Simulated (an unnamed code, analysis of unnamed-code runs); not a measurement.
# Na2MoO4 (Fd-3m): a line between two Mo sites for an added electron

Aim: the energy barrier that a trapped electron meets when it moves from one Mo atom to another one nearby in Na2MoO4 (Fd-3m). The model is a cell of 56 host atoms.

Main program and level: unnamed code; plane-wave PAW DFT, PBEsol+U; relaxation of all atoms of a supercell at fixed charge in a uniform background.

In doubt: warnings of the run leave room for a lower electronic state (step 3), so energies may not be the lowest and differences between runs may mislead.

## 1. Starting point

The cell holds 56 atoms: 16 Na, 8 Mo and 32 O. Cell: a = 9.086 Å, b = 9.086 Å, c = 9.086 Å, α = 90.0°, β = 90.0°, γ = 90.0°. It derives from Na2MoO4 (space group Fd-3m). Nearest the centre at fractional (0.625, 0.375, 0.375): Mo20 at 1.97 Å, Mo23 at 1.97 Å, O36 at 2.17 Å, O39 at 2.17 Å, O43 at 2.17 Å, O47 at 2.17 Å, O27 at 2.17 Å, O49 at 2.17 Å.

Hubbard terms: Mo d 5.0 eV. They were chosen, not fitted, to curb self-interaction in the shells named, the trial site's among them. The two sites are Mo20 and Mo23. The cell's shortest repeat is 9.1 Å.

## 2. The cell without the carrier

The neutral cell is relaxed first, from small random displacements, so that bond lengths and moments with the carrier can be set beside those of a relaxed cell without it.

neutral.relax/input.yaml

```yaml
crystal:
  lattice:
    - [9.08573038, 0.0, 0.0]
    - [0.0, 9.08573038, 0.0]
    - [0.0, 0.0, 9.08573038]
  atoms:
    - { symbol: Na, position: [0.125, 0.125, 0.125] }
    - { symbol: Na, position: [0.125, 0.625, 0.625] }
    - { symbol: Na, position: [0.625, 0.125, 0.625] }
    - { symbol: Na, position: [0.625, 0.625, 0.125] }
    - { symbol: Na, position: [0.125, 0.375, 0.375] }
    - { symbol: Na, position: [0.125, 0.875, 0.875] }
    - { symbol: Na, position: [0.625, 0.375, 0.875] }
    - { symbol: Na, position: [0.625, 0.875, 0.375] }
    - { symbol: Na, position: [0.375, 0.375, 0.125] }
    - { symbol: Na, position: [0.375, 0.875, 0.625] }
    - { symbol: Na, position: [0.875, 0.375, 0.625] }
    - { symbol: Na, position: [0.875, 0.875, 0.125] }
    - { symbol: Na, position: [0.375, 0.125, 0.375] }
    - { symbol: Na, position: [0.375, 0.625, 0.875] }
    - { symbol: Na, position: [0.875, 0.125, 0.875] }
    - { symbol: Na, position: [0.875, 0.625, 0.375] }
    - { symbol: Mo, position: [0.0, 0.0, 0.5] }
    - { symbol: Mo, position: [0.0, 0.5, 0.0] }
    - { symbol: Mo, position: [0.5, 0.0, 0.0] }
    - { symbol: Mo, position: [0.5, 0.5, 0.5] }
    - { symbol: Mo, position: [0.25, 0.25, 0.75] }
    - { symbol: Mo, position: [0.25, 0.75, 0.25] }
    - { symbol: Mo, position: [0.75, 0.25, 0.25] }
    - { symbol: Mo, position: [0.75, 0.75, 0.75] }
    - { symbol: O, position: [0.362758, 0.362758, 0.862758] }
    - { symbol: O, position: [0.362758, 0.862758, 0.362758] }
    - { symbol: O, position: [0.862758, 0.362758, 0.362758] }
    - { symbol: O, position: [0.862758, 0.862758, 0.862758] }
    - { symbol: O, position: [0.387242, 0.112758, 0.112758] }
    - { symbol: O, position: [0.387242, 0.612758, 0.612758] }
    - { symbol: O, position: [0.887242, 0.112758, 0.612758] }
    - { symbol: O, position: [0.887242, 0.612758, 0.112758] }
    - { symbol: O, position: [0.112758, 0.112758, 0.387242] }
    - { symbol: O, position: [0.112758, 0.612758, 0.887242] }
    - { symbol: O, position: [0.612758, 0.112758, 0.887242] }
    - { symbol: O, position: [0.612758, 0.612758, 0.387242] }
    - { symbol: O, position: [0.112758, 0.387242, 0.112758] }
    - { symbol: O, position: [0.112758, 0.887242, 0.612758] }
    - { symbol: O, position: [0.612758, 0.387242, 0.612758] }
    - { symbol: O, position: [0.612758, 0.887242, 0.112758] }
    - { symbol: O, position: [0.137242, 0.137242, 0.862758] }
    - { symbol: O, position: [0.137242, 0.637242, 0.362758] }
    - { symbol: O, position: [0.637242, 0.137242, 0.362758] }
    - { symbol: O, position: [0.637242, 0.637242, 0.862758] }
    - { symbol: O, position: [0.137242, 0.362758, 0.637242] }
    - { symbol: O, position: [0.137242, 0.862758, 0.137242] }
    - { symbol: O, position: [0.637242, 0.362758, 0.137242] }
    - { symbol: O, position: [0.637242, 0.862758, 0.637242] }
    - { symbol: O, position: [0.387242, 0.387242, 0.387242] }
    - { symbol: O, position: [0.387242, 0.887242, 0.887242] }
    - { symbol: O, position: [0.887242, 0.387242, 0.887242] }
    - { symbol: O, position: [0.887242, 0.887242, 0.387242] }
    - { symbol: O, position: [0.362758, 0.137242, 0.637242] }
    - { symbol: O, position: [0.362758, 0.637242, 0.137242] }
    - { symbol: O, position: [0.862758, 0.137242, 0.137242] }
    - { symbol: O, position: [0.862758, 0.637242, 0.637242] }
basis:
  ecutwfc: 420
  xc_grid: 2
hamiltonian:
  xc: pbesol
  hubbard: { sites: [{ species: Mo, l: d, u_eff: 5.0 }] }
kpoints:
  mp_grid: { grid: [1, 1, 1] }
scf:
  occupations: { method: fermi_dirac, width: 0.01 }
  max_iter: 120
  lower_state_search: "off"
output:
  forces: true
relax:
  f_tol: 0.02
  max_steps: 70
  random_displacement: { amplitude: 0.04, seed: 6004 }
checkpoint:
  write: "../neutral.relax.run"
  compress: false
  write_wavefunctions: true
  write_every: 100000
```

Launch:

```sh
$ dft run input.yaml --threads 4 --pin off --max-ram 9420MiB --backend cpu --events-out ev --progress --plain --runs-dir out
```

Numbers of over 12 decimals in the logs are rounded to 6 here.

Log:

```text
[... repeated set-up lines and file paths are left out, and long positions are rounded to six places ...]
Na: projections on atomic orbitals take those of the free atom [He] 2s2 2p6 3s1, of charge +0.00 (hamiltonian.pseudopotentials.projection_atoms); the dataset's partial waves leave at most 1.8e-8 of an orbital's norm unspanned inside its sphere
Mo: projections on atomic orbitals take those of the free atom [Ar 3d10] 4s2 4p6 4d5 5s1, of charge +0.00 (hamiltonian.pseudopotentials.projection_atoms); the dataset's partial waves leave at most 6.0e-6 of an orbital's norm unspanned inside its sphere
O: projections on atomic orbitals take those of the free atom [He] 2s2 2p4, of charge +0.00 (hamiltonian.pseudopotentials.projection_atoms); the dataset's partial waves leave at most 1.9e-8 of an orbital's norm unspanned inside its sphere
Engine: dft, aarch64-unknown-linux-gnu
Pseudopotentials: kind: paw
Pseudopotential: Na, paw, valence charge 9, recommended cutoff 420 eV (normal), Na.paw
Pseudopotential: Mo, paw, valence charge 14, recommended cutoff 420 eV (normal), Mo.paw
Pseudopotential: O, paw, valence charge 6, recommended cutoff 420 eV (normal), O.paw
Functional definition: PBEsol
  exchange = pbesol_x
  correlation = pbesol_c
Crystal: 56 atoms, lattice volume = 750.032 Å³
Basis set: ecut = 420 eV, 14771 PW (Γ), exchange–correlation on 128×128×128 points (8 copies of the dense FFT grid, shifted against one another)
Bands: 280, of which v1, the nominal top of the filled ones, is band 224 counted from 1 (223 counted from 0)
Symmetry: 1 space group operations
k-points: 1
[...]
[... 3 atoms left out ...]
  atom  27  O     -0.00079734    -0.00163562    -0.00128972
  [... 8 atoms left out ...]
  atom  36  O      0.00065017     0.00002921    -0.00031659
  [... 2 atoms left out ...]
  atom  39  O     -0.00462479     0.00731264    -0.00458203
  [... 3 atoms left out ...]
  atom  43  O     -0.00220945     0.00042620     0.00119852
  [... 3 atoms left out ...]
  atom  47  O      0.00517088    -0.00162030     0.00154324
  [... 1 atom left out ...]
  atom  49  O     -0.00289065    -0.00184589    -0.00293262
[...]
max |Σ_I F_I| component: 1.63e-4 eV/Å
--- Band table (eV) ---
  k-point 0: bands = ["-56.3610", "-56.3605", "-56.3602", "-56.3599", [... 272 left out ...] "14.2140", "14.2145", "14.2147", "14.3522"]
Occupation matrices written to <dir>
--- Relaxed structure (4 steps of the walk, 4 accepted, 0 SCFs on fresh bases) ---
  F+E_penalty+E_count = -80726.97486923 eV   max|allowed force component| = 1.023e-2 eV/Å
  atoms:
    - { symbol: Na, position: [0.124464, 0.124525, 0.125544] }
    - { symbol: Na, position: [0.124450, 0.624619, 0.625295] }
    [... 1 atom left out ...]
    - { symbol: Na, position: [0.624065, 0.624928, 0.125406] }
[...]
- { symbol: Na, position: [0.374364, 0.374588, 0.125728] }
[...]
- { symbol: Mo, position: [0.499341, 0.499651, 0.500567] }
[...]
- { symbol: Mo, position: [0.749397, 0.249686, 0.250623] }
[...]
- { symbol: O, position: [0.862145, 0.362509, 0.363434] }
[...]
- { symbol: O, position: [0.612097, 0.612434, 0.387755] }
    [... 2 atoms left out ...]
    - { symbol: O, position: [0.612114, 0.386849, 0.613419] }
    [... 3 atoms left out ...]
    - { symbol: O, position: [0.636640, 0.136864, 0.363396] }
    [... 3 atoms left out ...]
    - { symbol: O, position: [0.636530, 0.362464, 0.137878] }
    [... 1 atom left out ...]
    - { symbol: O, position: [0.386557, 0.386825, 0.387838] }
    [... 7 atoms left out ...]
[key lines of the parts left out:]
SCF converged after 4 iterations
Free energy (F): -80726.974869 eV
Fermi energy:    6.465911 eV
```

The job ended after 22 s (4 threads of Arm Neoverse V1, shared host; peak memory 0.98 GiB; 82 s of CPU time).

The largest displacement from an ideal site is 0.005 Å.

## 3. The electron on the first site

The nearest neighbour or neighbours of the site start displaced and the site's starting moment is changed by the carrier's spin, since a carrier doesn't trap itself in the undistorted lattice.

A.relax/input.yaml

```yaml
crystal:
  lattice:
    - [9.08573038, 0.0, 0.0]
    - [0.0, 9.08573038, 0.0]
    - [0.0, 0.0, 9.08573038]
  atoms:
    - { symbol: Na, position: [0.124464, 0.124525, 0.125544] }
    - { symbol: Na, position: [0.12445, 0.624619, 0.625295] }
    - { symbol: Na, position: [0.624495, 0.124832, 0.625537] }
    - { symbol: Na, position: [0.624065, 0.624928, 0.125406] }
    - { symbol: Na, position: [0.12414, 0.374546, 0.375644] }
    - { symbol: Na, position: [0.124773, 0.874566, 0.875427] }
    - { symbol: Na, position: [0.624448, 0.374423, 0.875883] }
    - { symbol: Na, position: [0.624761, 0.874996, 0.375284] }
    - { symbol: Na, position: [0.374364, 0.374588, 0.125728] }
    - { symbol: Na, position: [0.374646, 0.874454, 0.625312] }
    - { symbol: Na, position: [0.874159, 0.374855, 0.625594] }
    - { symbol: Na, position: [0.874756, 0.874476, 0.125211] }
    - { symbol: Na, position: [0.374325, 0.124595, 0.375672] }
    - { symbol: Na, position: [0.374435, 0.624304, 0.875307] }
    - { symbol: Na, position: [0.874598, 0.124508, 0.875271] }
    - { symbol: Na, position: [0.874326, 0.624597, 0.375175] }
    - { symbol: Mo, position: [-0.000456, -0.000431, 0.500333] }
    - { symbol: Mo, position: [-0.000574, 0.499525, 0.000406] }
    - { symbol: Mo, position: [0.499718, -0.000418, 0.000446] }
    - { symbol: Mo, position: [0.499341, 0.499651, 0.500567], spin: 1.0 }
    - { symbol: Mo, position: [0.249483, 0.249537, 0.750501] }
    - { symbol: Mo, position: [0.249603, 0.749517, 0.250222] }
    - { symbol: Mo, position: [0.749397, 0.249686, 0.250623] }
    - { symbol: Mo, position: [0.749616, 0.749656, 0.750331] }
    - { symbol: O, position: [0.362318, 0.362305, 0.863352] }
    - { symbol: O, position: [0.362412, 0.862253, 0.36299] }
    - { symbol: O, position: [0.862145, 0.362509, 0.363434] }
    - { symbol: O, position: [0.862474, 0.862403, 0.863091] }
    - { symbol: O, position: [0.386874, 0.112246, 0.113294] }
    - { symbol: O, position: [0.380136, 0.618877, 0.619666] }
    - { symbol: O, position: [0.886766, 0.11237, 0.613112] }
    - { symbol: O, position: [0.886642, 0.612341, 0.113177] }
    - { symbol: O, position: [0.112341, 0.112351, 0.387531] }
    - { symbol: O, position: [0.112222, 0.612313, 0.88763] }
    - { symbol: O, position: [0.612514, 0.112413, 0.887685] }
    - { symbol: O, position: [0.61848, 0.618818, 0.381372] }
    - { symbol: O, position: [0.112196, 0.386747, 0.113215] }
    - { symbol: O, position: [0.112415, 0.88681, 0.613056] }
    - { symbol: O, position: [0.618498, 0.380465, 0.619803] }
    - { symbol: O, position: [0.612567, 0.886804, 0.113201] }
    - { symbol: O, position: [0.136715, 0.136733, 0.863271] }
    - { symbol: O, position: [0.136764, 0.636746, 0.362971] }
    - { symbol: O, position: [0.63664, 0.136864, 0.363396] }
    - { symbol: O, position: [0.636847, 0.636846, 0.863096] }
    - { symbol: O, position: [0.136699, 0.362307, 0.637709] }
    - { symbol: O, position: [0.136896, 0.86238, 0.137376] }
    - { symbol: O, position: [0.63653, 0.362464, 0.137878] }
    - { symbol: O, position: [0.636788, 0.862469, 0.637591] }
    - { symbol: O, position: [0.380174, 0.380441, 0.381455] }
    - { symbol: O, position: [0.386996, 0.886762, 0.887646] }
    - { symbol: O, position: [0.886654, 0.386703, 0.887616] }
    - { symbol: O, position: [0.886752, 0.886752, 0.387561] }
    - { symbol: O, position: [0.362221, 0.136747, 0.63768] }
    - { symbol: O, position: [0.362399, 0.636675, 0.13747] }
    - { symbol: O, position: [0.862258, 0.136926, 0.137863] }
    - { symbol: O, position: [0.862403, 0.636887, 0.637498] }
total_charge: -1
basis:
  ecutwfc: 420
  xc_grid: 2
hamiltonian:
  xc: pbesol
  hubbard: { sites: [{ species: Mo, l: d, u_eff: 5.0 }] }
kpoints:
  mp_grid: { grid: [1, 1, 1] }
magnetization:
  spin_polarized: true
  initial_magnetization: 1
  spin_locking: { lock_magnetization: hard }
scf:
  occupations: { method: fermi_dirac, width: 0.01 }
  max_iter: 120
  lower_state_search: "off"
output:
  forces: true
relax:
  f_tol: 0.015
  max_steps: 70
  escape_saddle: false
checkpoint:
  write: "../A.relax.run"
  compress: false
  write_wavefunctions: true
  write_every: 100000
```

Log:

```text
[...]
Crystal: 56 atoms, lattice volume = 750.032 Å³
Basis set: ecut = 420 eV, 14771 PW (Γ), exchange–correlation on 128×128×128 points (8 copies of the dense FFT grid, shifted against one another)
Bands: 281, of which v1, the nominal top of the filled ones, is band 225 counted from 1 (224 counted from 0)
Symmetry: 1 space group operations
[...]
k-points: 1
[...]
Starting moments: Σ|m| = 1 μB on 1 of 56 sites
[...]
SCF iter   1: F=—  HF=-80765.483509 eV  |F-HF|=—  |Δ(HF+E_count)|=         —  Δρ=5.94e-2 (↑5.94e-2 ↓5.65e-2)  dr2=1.99e2  dr2_m=3.35e-1  M=1.000 μB ∫|m|=1.394 μB  β_m=0.30  ethr=3.10e-3  ⟨swp⟩=6.0  Hψ=2061  notcnv=0
[...]
spin=Collinear: Resta preconditioning applied to the charge; magnetization (m = ρ↑ − ρ↓) channel mixes plain (no charge-response kernel on spin).
SCF iter   2: F=—  HF=-80731.569843 eV  |F-HF|=—  |Δ(HF+E_count)|=    3.39e1  Δρ=3.06e-2 (↑3.06e-2 ↓3.06e-2)  dr2=4.75e1  dr2_m=8.77e-2  M=1.000 μB ∫|m|=1.163 μB  β_m=0.40  ethr=3.10e-3  ⟨swp⟩=3.5  Hψ=1078  notcnv=0  defer=99
[...]
SCF iter  31: F=-80718.438173 eV  HF=-80718.438173 eV  |F-HF|=9.00e-8  |Δ(HF+E_count)|=   1.40e-6  Δρ=2.29e-6 (↑2.29e-6 ↓1.82e-6)  dr2=1.12e-7  dr2_m=3.66e-9  M=1.000 μB ∫|m|=1.176 μB  ethr=2.80e-10  ⟨swp⟩=1.0  Hψ=2140  notcnv=0
The SCF converged. Along the directions that its mixing steps explored, a Ritz value of the dielectric operator 1 − χ₀K read negative at each of the last 4 readings (its real part and the size of its imaginary part sum to between -0.025 and -0.016).
SCF 1 converged in 31 iterations: F = -80718.438173 eV  dr2 = 1.12e-7
[...]
relax step   1: F+E_penalty+E_count = -80718.43817291 eV  Δ(F+E_penalty+E_count) = +0.000e0 eV  max|allowed force component| = 7.872e-1 eV/Å  Δτ_max = 0.0000 Å  (31 SCF iters, dr2 threshold 5.63e-6 eV, accepted)
[...]
relax step   2: F+E_penalty+E_count = -80718.65780388 eV  Δ(F+E_penalty+E_count) = -2.196e-1 eV  max|allowed force component| = 1.019e-1 eV/Å  Δτ_max = 0.0610 Å  (12 SCF iters, accepted)
relax step   3: F+E_penalty+E_count = -80718.67823272 eV  Δ(F+E_penalty+E_count) = -2.043e-2 eV  max|allowed force component| = 6.815e-2 eV/Å  Δτ_max = 0.0217 Å  (14 SCF iters, accepted)
SCF iter   1: F=—  HF=-80718.682184 eV  |F-HF|=—  |Δ(HF+E_count)|=         —  Δρ=5.39e-4 (↑5.39e-4 ↓4.79e-4)  dr2=5.60e-3  dr2_m=1.11e-4  M=1.000 μB ∫|m|=1.134 μB  β_m=0.30  ethr=1.75e-5  ⟨swp⟩=5.5  Hψ=1253  notcnv=0  defer=96
[...]
SCF iter  12: F=-80718.682387 eV  HF=-80718.682387 eV  |F-HF|=6.11e-8  |Δ(HF+E_count)|=   8.56e-8  Δρ=1.50e-6 (↑1.50e-6 ↓1.46e-6)  dr2=7.52e-8  dr2_m=1.06e-9  M=1.000 μB ∫|m|=1.128 μB  ethr=1.15e-11  ⟨swp⟩=2.0  Hψ=1894  notcnv=0
SCF 4 converged in 12 iterations: F = -80718.682387 eV  dr2 = 7.52e-8
relax step   4: F+E_penalty+E_count = -80718.68238681 eV  Δ(F+E_penalty+E_count) = -4.154e-3 eV  max|allowed force component| = 1.131e-2 eV/Å  Δτ_max = 0.0149 Å  (12 SCF iters, accepted)
NSCF: frozen V_eff on 1 k-points
[...]
SCF converged after 12 iterations
Stability checked in part: among states of this total moment the steps that led to this state did not find it unstable. No probe was made; neither looks for a lower state of another moment (fixed_total_moment; see scf.lower_state_search)
Magnetization: 1.0000 μB (225.0000 up, 224.0000 down)
Absolute magnetization: 1.1376 μB (∫|ρ↑−ρ↓|, with the PAW one-centre terms)
[...]
Per-site moments (μB) at R_I (Å): [(5.627282979181392e-6, 0.978520), (0.00095623, 0.962758), (0.000215368, 0.937121), [... 53 left out ...]
Free energy (F): -80718.682387 eV
[...]
Internal energy: -80718.682387 eV  (E = F + TS)
E sigma→0 (E₀):  -80718.682387 eV
Fermi energy:    8.244176 (↑ 8.245842, ↓ 6.792587) eV
[...]
--- Forces (eV/Å), atoms counted from 1 ---
  atom   1  Na     0.00328910    -0.00001725    -0.00022859
  atom   2  Na    -0.00372963     0.00208736     0.00258314
  [... 1 atom left out ...]
  atom   4  Na     0.00384562     0.00034387    -0.00569126
  [... 11 atoms left out ...]
  atom  16  Na     0.00443717     0.00247767    -0.00202677
  [... 3 atoms left out ...]
  atom  20  Mo    -0.00210032    -0.00001443     0.00127649
  [... 2 atoms left out ...]
  atom  23  Mo    -0.00627646    -0.00771141    -0.00581281
  [... 3 atoms left out ...]
  atom  27  O     -0.00023092     0.00332637     0.00283552
  [... 8 atoms left out ...]
  atom  36  O     -0.00064727     0.00374637    -0.00275659
  [... 2 atoms left out ...]
  atom  39  O     -0.00115936    -0.00345530     0.00172764
  [... 3 atoms left out ...]
  atom  43  O      0.00397569     0.00020673    -0.00154755
  [... 3 atoms left out ...]
  atom  47  O      0.00219613    -0.00029710    -0.00051032
  [... 1 atom left out ...]
  atom  49  O      0.00149318    -0.00300716    -0.00155092
  [... 7 atoms left out ...]
  max |Σ_I F_I| component: 5.10e-5 eV/Å
--- Band table (eV) ---
[...]
Occupation matrices written to <dir>
--- Relaxed structure (4 steps of the walk, 4 accepted, 0 SCFs on fresh bases) ---
  F+E_penalty+E_count = -80718.68238681 eV   max|allowed force component| = 1.131e-2 eV/Å
  atoms:
    - { symbol: Na, position: [0.125368, 0.125456, 0.126308] }
    - { symbol: Na, position: [0.133104, 0.622523, 0.623331] }
    [... 1 atom left out ...]
    - { symbol: Na, position: [0.621820, 0.623394, 0.130086] }
    [... 11 atoms left out ...]
    - { symbol: Na, position: [0.865837, 0.622496, 0.377484] }
    [... 3 atoms left out ...]
    - { symbol: Mo, position: [0.499492, 0.499608, 0.500451] }
    [... 2 atoms left out ...]
    - { symbol: Mo, position: [0.751266, 0.248103, 0.248958] }
    [... 3 atoms left out ...]
    - { symbol: O, position: [0.865026, 0.360361, 0.361242] }
    [... 8 atoms left out ...]
    - { symbol: O, position: [0.608944, 0.620267, 0.379753] }
    [... 2 atoms left out ...]
    - { symbol: O, position: [0.608942, 0.378969, 0.621181] }
    [... 3 atoms left out ...]
    - { symbol: O, position: [0.640110, 0.132762, 0.360416] }
    [... 3 atoms left out ...]
    - { symbol: O, position: [0.640150, 0.359569, 0.133602] }
    [... 1 atom left out ...]
    - { symbol: O, position: [0.390007, 0.378958, 0.379753] }
    [... 7 atoms left out ...]
```

Wall time 93 s (4 threads); peak memory 1.5 GiB; 6 min of CPU time.

The steps of the relaxation:

```tsv
step	energy less that of the first step (eV)	largest force component (eV/Å)
1	0.0000	0.7872
2	-0.2196	0.1019
3	-0.2401	0.0682
4	-0.2442	0.0113
```

The atoms that moved most (Å):

```tsv
atom	dx	dy	dz	length
O49	0.089	-0.013	-0.015	0.092
O30	0.089	0.012	0.013	0.091
O36	-0.087	0.013	-0.015	0.089
O39	-0.087	-0.014	0.013	0.089
Na5	0.081	0.019	0.017	0.085
Na2	0.079	-0.019	-0.018	0.083
Na16	-0.077	-0.019	0.021	0.082
Na11	-0.076	0.017	-0.020	0.080
```

The moves above count from the input, in which the site's nearest neighbours were already displaced; the distances below compare with the cell without the carrier.

Distances from Mo20 without and with the electron:

```tsv
atom	without (Å)	with (Å)
O49	1.77	1.84
O36	1.77	1.84
O30	1.78	1.84
O39	1.78	1.84
```

The largest changes of the moments are 0.45 μB on Mo20, 0.02 μB on O49 and 0.02 μB on O30. The largest part sits on the chosen site.

[end of part 1 of 2]

[Logs are printed without paths, hosts, clocks, repeated set-up lines and the standing remarks that a program may print on its own settings, such as how far it seeks lower states.]

[Hosts, paths, dates, database ids (printed as entryN), source tags and the programs' standing remarks are cut or masked in the printed files.]
